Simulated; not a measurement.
# Cost against accuracy in the optics of NiSe2 (model structure)

Aim: to see which settings the spectrum of NiSe2 (model structure) depends on, and what each costs. The structure is a model built here, which may or may not match a known phase.

Main program and level: unnamed code; DFT, PBE, plane-wave PAW, default files, scalar-relativistic, independent-particle optical response without local fields.

## (1) Starting point

The cell holds 3 atoms: 2 Se and 1 Ni. Its edges and angles: a = 3.617 Å, b = 3.617 Å, c = 28.717 Å, α = 90.0°, β = 90.0°, γ = 120.0°. All Pt replaced by Ni in a single layer of PtSe2. Vacuum lies along c. The height across the vacuum is the one that the program set for its solve, not the one typed.

## (2) Relaxation

Spectra hang on bond lengths, so the cell is first brought to its minimum.

This step: DFT, PBE, plane-wave PAW, default files, scalar-relativistic, relaxation.

input.yaml reads:

```yaml
crystal:
  lattice:
    - [3.61703404, 0.0, 0.0]
    - [-1.80851702, 3.13244336, 0.0]
    - [0.0, 0.0, 18.531]
  atoms:
    - { symbol: Se, position: [0.0, 0.0, 0.56632942] }
    - { symbol: Se, position: [0.66666667, 0.33333333, 0.43367058] }
    - { symbol: Ni, position: [0.33333333, 0.66666667, 0.5], spin: 1.0 }
  periodic: [true, true, false]
magnetization:
  spin_polarized: true
kpoints:
  mp_grid: { grid: [9, 9, 1] }
scf:
  occupations: { method: fermi_dirac, width: 0.05 }
hamiltonian:
  xc: pbe
  pseudopotentials: { kind: paw }
output:
  forces: true
  stress: true
relax:
  f_tol: 0.02
  max_steps: 50
  cell: {}
```

On the command line:

```sh
$ dft run input.yaml --threads 4 --pin off --max-ram 8192MiB --backend cpu --events-out ev --progress --plain --runs-dir out
```

Numbers of over 12 decimals in the logs are rounded to 6 here.

The program printed:

```text
[...]
cell:  # Å, volume = 310.7772 Å³
    - [3.535027, 0, 0]
    - [-1.767514, 3.061423, 0]
    - [0, 0, 28.71660192808]
  atoms:
    - { symbol: Se, position: [-3.0520254211832817e-19, 0, 0.365975] }
    - { symbol: Se, position: [0.666667, 0.333333, 0.279331] }
    - { symbol: Ni, position: [0.333333, 0.666667, 0.322653] }
[key lines of the parts left out:]
SCF converged after 10 iterations
Magnetization: 0.0000 μB (25.0000 up, 25.0000 down)
Free energy (F): -16778.613640 eV
Fermi energy:    -4.965799 eV
P = ½ c Tr σ = 0.0003 N/m
```

Elapsed: 23 s, on 4 threads of Arm Neoverse V2, shared host; peak memory 0.78 GiB.

With the open boundary the program solves in a cell lengthened to 28.7 Å along the normal; volumes below are of that cell.

Step by step:

| step | energy less that of the first step (eV) | largest force component (eV/Å) | volume (Å³) |
| --- | --- | --- | --- |
| 1 | 0.0000 | 0.2210 | 325.36 |
| 2 | -0.0305 | 0.0827 | 316.27 |
| 3 | -0.0356 | 0.0074 | 310.39 |
| 4 | -0.0357 | 0.0018 | 310.78 |
| 5* | -0.0353 | 0.0017 | 310.78 |

Relaxation steps marked * repeat the geometry before them on a plane-wave basis chosen anew for their cell, so energy and pressure can jump there.

The run keeps the 12 symmetry operations that it works with, so distortions that break them were not tested.

| cell as run | before | after | change |
| --- | --- | --- | --- |
| a (Å) | 3.617 | 3.535 | -2.3 % |
| b (Å) | 3.617 | 3.535 | -2.3 % |

The atoms that moved most (Å, along periodic axes as changes of fractional coordinates times the final cell, across vacuum about the mean position):

| atom | dx | dy | dz | length |
| --- | --- | --- | --- | --- |
| Se1 | 0.000 | 0.000 | 0.015 | 0.015 |
| Se2 | 0.000 | 0.000 | -0.015 | 0.015 |

Final coordinates:

```cif
data_structure
_symmetry_space_group_name_H-M 'P 1'
_symmetry_Int_Tables_number 1
_cell_length_a 3.5350
_cell_length_b 3.5350
_cell_length_c 28.7166
_cell_angle_alpha 90.000
_cell_angle_beta 90.000
_cell_angle_gamma 120.000
_cell_volume 310.78
loop_
_atom_site_label
_atom_site_type_symbol
_atom_site_fract_x
_atom_site_fract_y
_atom_site_fract_z
_atom_site_occupancy
Se1 Se 0.00000 0.00000 0.36598 1
Se2 Se 0.66667 0.33333 0.27933 1
Ni3 Ni 0.33333 0.66667 0.32265 1
```

The relaxation ends with a largest force component of 0.0017 eV/Å. The starting moments have collapsed: the run ends non-magnetic.

## (3) Spectrum

The spectrum is a sum over vertical transitions between filled and empty bands at the fixed density, so many empty bands are needed.

This step: DFT, PBE, plane-wave PAW, default files, scalar-relativistic, independent-particle optical response without local fields.

input.yaml reads:

```yaml
crystal:
  lattice:
    - [3.5350271933, 0.0, 0.0]
    - [-1.7675135966, 3.0614233524, 0.0]
    - [0.0, 0.0, 17.49]
  atoms:
    - { symbol: Se, position: [0.0, 0.0, 0.571130099] }
    - { symbol: Se, position: [0.6666666667, 0.3333333333, 0.428869901] }
    - { symbol: Ni, position: [0.3333333333, 0.6666666667, 0.5] }
kpoints:
  mp_grid: { grid: [9, 9, 1] }
scf:
  occupations: { method: gaussian, width: 0.02 }
hamiltonian:
  xc: pbe
  pseudopotentials: { kind: paw }
output:
  optics:
    e_range: [0, 12]
    de: 0.05
    sigma: 0.1
    nscf_kmesh: { grid: [15, 15, 1] }
    bands: { spectra_wanted_up_to: 12 }
```

The program printed:

```text
[...]
Crystal: 3 atoms, lattice volume = 189.281 Å³
Basis set: ecut = 420 eV, 3665 PW (Γ)
Bands: 30, of which v1, the nominal top of the filled ones, is band 25 counted from 1 (24 counted from 0)
[...]
k-points: 12 of 81
[...]
SCF 1 converged in 10 iterations: F = -16778.612025 eV  dr2 = 8.76e-12
[...]
SCF converged after 10 iterations
Free energy (F): -16778.612025 eV
[...]
Fermi energy:    -0.124603 eV
[...]
(head of the table of spectra)
# eps_inf(xx yy zz) = 15.293313 15.293313 4.073612
# eps_inf_bands = all
# eps_inf_summed_bands(xx yy zz) = 15.255116 15.255116 4.033885
# eps_inf_completed(xx yy zz) = 15.293313 15.293313 4.073612
# k_sum = mesh_cells
# eps2_relative_error = 0.0006
# eps_inf_relative_error = 0.0038
# f_sum_n_eff(xx yy zz) = 15.889982 15.889982 15.734355 of n_electrons = 50.000000
# f_sum_n_eff_momentum_only(xx yy zz) = 14.038202 14.038202 13.988480
# n_bands = 56
# n_bands_set_by = photon_energy
# valid_up_to_ev = 18.235949
# evaluated_top_ev = 124.750000
# all_electron_strengths = true
# band_completion = completed
# lanczos_steps = 9
# wanted_up_to_ev = 12.000000
# change_inside_cells = 0.0006 (estimated)
```

It took 27 s on 4 threads; peak memory 1.1 GiB; 1.7 min of CPU time.

Read-outs, printed or worked out from the files:

```
static polarisability along x                         : 19.89 Å
onset (0.5 % absorbance, or the direct gap if higher) : 0.6383 eV
strongest absorbance peak                             : 1.093 eV
peak absorbance                                       : 18.59 %
least direct gap on the mesh                          : 0.6383 eV
bands summed                                          : 56
spectra valid up to                                   : 18.24 eV
program's estimate of the k-sum error in Im epsilon   : 0.06 %
electrons in the f-sum                                : 15.89
```

Absorbance of the free sheet, E ∥ x or y against photon energy; read off at these points:

| photon energy (eV) | absorbance of the free sheet, E ∥ x or y (%) |
| --- | --- |
| 0.250 | 0 |
| 0.500 | 0.238 |
| 0.750 | 10.5 |
| 1.000 | 16.9 |
| 1.100 | 18.6 |
| 1.250 | 14.7 |
| 1.500 | 11.5 |
| 1.750 | 8.60 |
| 2.000 | 7.82 |
| 2.250 | 7.78 |
| 2.500 | 7.69 |
| 2.750 | 10.5 |
| 2.850 | 11.4 |
| 3.000 | 10.2 |
| 3.250 | 6.76 |
| 3.500 | 7.83 |
| 3.600 | 8.58 |
| 3.750 | 5.49 |
| 4.000 | 2.97 |
| 4.250 | 4.30 |
| 4.500 | 3.27 |
| 4.750 | 4.21 |
| 5.000 | 5.58 |
| 5.250 | 4.94 |
| 5.500 | 4.05 |
| 5.750 | 4.97 |
| 6.000 | 4.37 |
| 6.250 | 8.10 |
| 6.500 | 9.97 |
| 6.750 | 9.24 |
| 7.000 | 10.8 |
| 7.250 | 11.5 |
| 7.350 | 11.8 |
| 7.500 | 10.1 |
| 7.750 | 9.67 |
| 8.000 | 8.45 |
| 8.250 | 7.26 |
| 8.500 | 7.34 |
| 8.750 | 8.45 |
| 9.000 | 8.25 |
| 9.250 | 9.36 |
| 9.500 | 8.57 |
| 9.750 | 9.83 |
| 10.000 | 11.3 |
| 10.250 | 12.9 |
| 10.500 | 10.4 |
| 10.750 | 10.1 |
| 11.000 | 10.8 |
| 11.250 | 10.1 |
| 11.500 | 10.8 |
| 11.750 | 11.1 |
| 12.000 | 9.05 |

## (4) Biaxial strain, x +2.0 %, y +2.0 %

Deforming the cell changes overlaps and with them gaps and oscillator strengths.

Edit input.yaml of step 3 so:

```diff
@@ -2,4 +2,4 @@
   lattice:
-    - [3.5350271933, 0.0, 0.0]
-    - [-1.7675135966, 3.0614233524, 0.0]
+    - [3.6057277371, 0.0, 0.0]
+    - [-1.8028638686, 3.1226518195, 0.0]
     - [0.0, 0.0, 17.49]
```

The program printed:

```text
[...]
Crystal: 3 atoms, lattice volume = 196.927 Å³
Basis set: ecut = 420 eV, 3791 PW (Γ)
Bands: 30, of which v1, the nominal top of the filled ones, is band 25 counted from 1 (24 counted from 0)
[...]
k-points: 12 of 81
[...]
SCF 1 converged in 12 iterations: F = -16778.579910 eV  dr2 = 3.41e-12
[...]
SCF converged after 12 iterations
Free energy (F): -16778.579910 eV
[...]
Fermi energy:    -0.429995 eV
[...]
(head of the table of spectra)
# eps_inf(xx yy zz) = 16.837152 16.837152 4.055131
# eps_inf_bands = all
# eps_inf_summed_bands(xx yy zz) = 16.797978 16.797978 4.013750
# eps_inf_completed(xx yy zz) = 16.837152 16.837152 4.055131
# k_sum = mesh_cells
# eps2_relative_error = 0.0006
# eps_inf_relative_error = 0.0038
# f_sum_n_eff(xx yy zz) = 15.677419 15.677419 15.465436 of n_electrons = 50.000000
# f_sum_n_eff_momentum_only(xx yy zz) = 13.929082 13.929082 13.834537
# n_bands = 55
# n_bands_set_by = photon_energy
# valid_up_to_ev = 17.500119
# evaluated_top_ev = 124.100000
# all_electron_strengths = true
# band_completion = completed
# lanczos_steps = 10
# wanted_up_to_ev = 12.000000
# change_inside_cells = 0.0009 (estimated)
```

The job ended after 29 s (4 threads; peak memory 1.1 GiB; 1.8 min of CPU time).

Read-outs, printed or worked out from the files:

```
static polarisability along x                         : 22.04 Å
onset (0.5 % absorbance, or the direct gap if higher) : 0.5297 eV
strongest absorbance peak                             : 1.062 eV
peak absorbance                                       : 15.74 %
least direct gap on the mesh                          : 0.5297 eV
bands summed                                          : 55
spectra valid up to                                   : 17.50 eV
electrons in the f-sum                                : 15.68
```

The atoms keep their fractional positions in the strained cell; they aren't relaxed.

The runs together. Absorbance of the free sheet against photon energy; read off at these points:

| photon energy (eV) | base run (%) | biaxial strain, x +2.0 %, y +2.0 % (%) |
| --- | --- | --- |
| 0.250 | 0 | 2.3e-4 |
| 0.500 | 0.238 | 3.34 |
| 0.750 | 10.5 | 10.3 |
| 1.000 | 16.9 | 15.3 |
| 1.050 | 18.1 | 15.7 |
| 1.100 | 18.6 | 15.6 |
| 1.250 | 14.7 | 13.1 |
| 1.500 | 11.5 | 12.0 |
| 1.750 | 8.60 | 8.06 |
| 2.000 | 7.82 | 8.09 |
| 2.250 | 7.78 | 7.62 |
| 2.500 | 7.69 | 9.51 |
| 2.750 | 10.5 | 10.7 |
| 2.850 | 11.4 | 10.0 |
| 3.000 | 10.2 | 8.05 |
| 3.250 | 6.76 | 7.27 |
| 3.500 | 7.83 | 7.04 |
| 3.600 | 8.58 | 5.17 |
| 3.750 | 5.49 | 3.20 |
| 4.000 | 2.97 | 3.37 |
| 4.250 | 4.30 | 3.32 |
| 4.500 | 3.27 | 4.63 |
| 4.750 | 4.21 | 5.50 |
| 5.000 | 5.58 | 5.13 |
| 5.250 | 4.94 | 3.96 |
| 5.500 | 4.05 | 3.76 |
| 5.750 | 4.97 | 2.66 |
| 6.000 | 4.37 | 4.52 |
| 6.250 | 8.10 | 9.06 |
| 6.500 | 9.97 | 9.27 |
| 6.750 | 9.24 | 10.2 |
| 7.000 | 10.8 | 11.9 |
| 7.100 | 11.0 | 12.3 |
| 7.250 | 11.5 | 11.0 |
| 7.350 | 11.8 | 10.4 |
| 7.500 | 10.1 | 9.39 |
| 7.750 | 9.67 | 8.67 |
| 8.000 | 8.45 | 6.67 |
| 8.250 | 7.26 | 6.70 |
| 8.500 | 7.34 | 7.15 |
| 8.750 | 8.45 | 8.00 |
| 9.000 | 8.25 | 8.51 |
| 9.250 | 9.36 | 8.37 |
| 9.500 | 8.57 | 9.16 |
| 9.750 | 9.83 | 11.2 |
| 10.000 | 11.3 | 11.7 |
| 10.250 | 12.9 | 11.2 |
| 10.500 | 10.4 | 10.1 |
| 10.750 | 10.1 | 9.22 |
| 11.000 | 10.8 | 11.1 |
| 11.250 | 10.1 | 10.8 |
| 11.500 | 10.8 | 11.2 |
| 11.750 | 11.1 | 8.78 |
| 12.000 | 9.05 | 7.39 |

The static polarisability goes from 19.9 to 22.0 Å, the least direct gap goes from 0.638 to 0.530 eV, the onset goes from 0.638 to 0.530 eV and the strongest peak goes from 1.09 to 1.06 eV, at about the same cost.

## (5) Outcome

* static polarisability along x: 19.9 Å
* onset (0.5 % absorbance, or the direct gap if higher): 0.638 eV
* strongest absorbance peak: 1.09 eV
* peak absorbance: 18.6 %

In words: The static polarisability moves in “biaxial strain, x +2.0 %, y +2.0 %” (+11 %). Lines 0.1 eV wide carry a tail of absorption under the direct gap, past the threshold already at 0.52 eV. Excitons and phonon-assisted transitions are missing, and so are local fields; PBE gaps are as a rule too small, which pulls the onset down and the polarisability up. In the base run ε includes the program's bounded estimate of what the bands above those summed add. The run has no spin polarisation. A start with parallel moments lost them; other magnetic orders weren't tried. In the base run the cell is 17.5 Å high, and the in-plane polarisability is (ε − 1) times that height over 4π; a run in another cell uses its own height.

[Logs are printed without paths, hosts, clocks, repeated set-up lines and the standing remarks that a program may print on its own settings, such as how far it seeks lower states.]

[Hosts, paths, dates, database ids (printed as entryN), source tags and the programs' standing remarks are cut or masked in the printed files.]
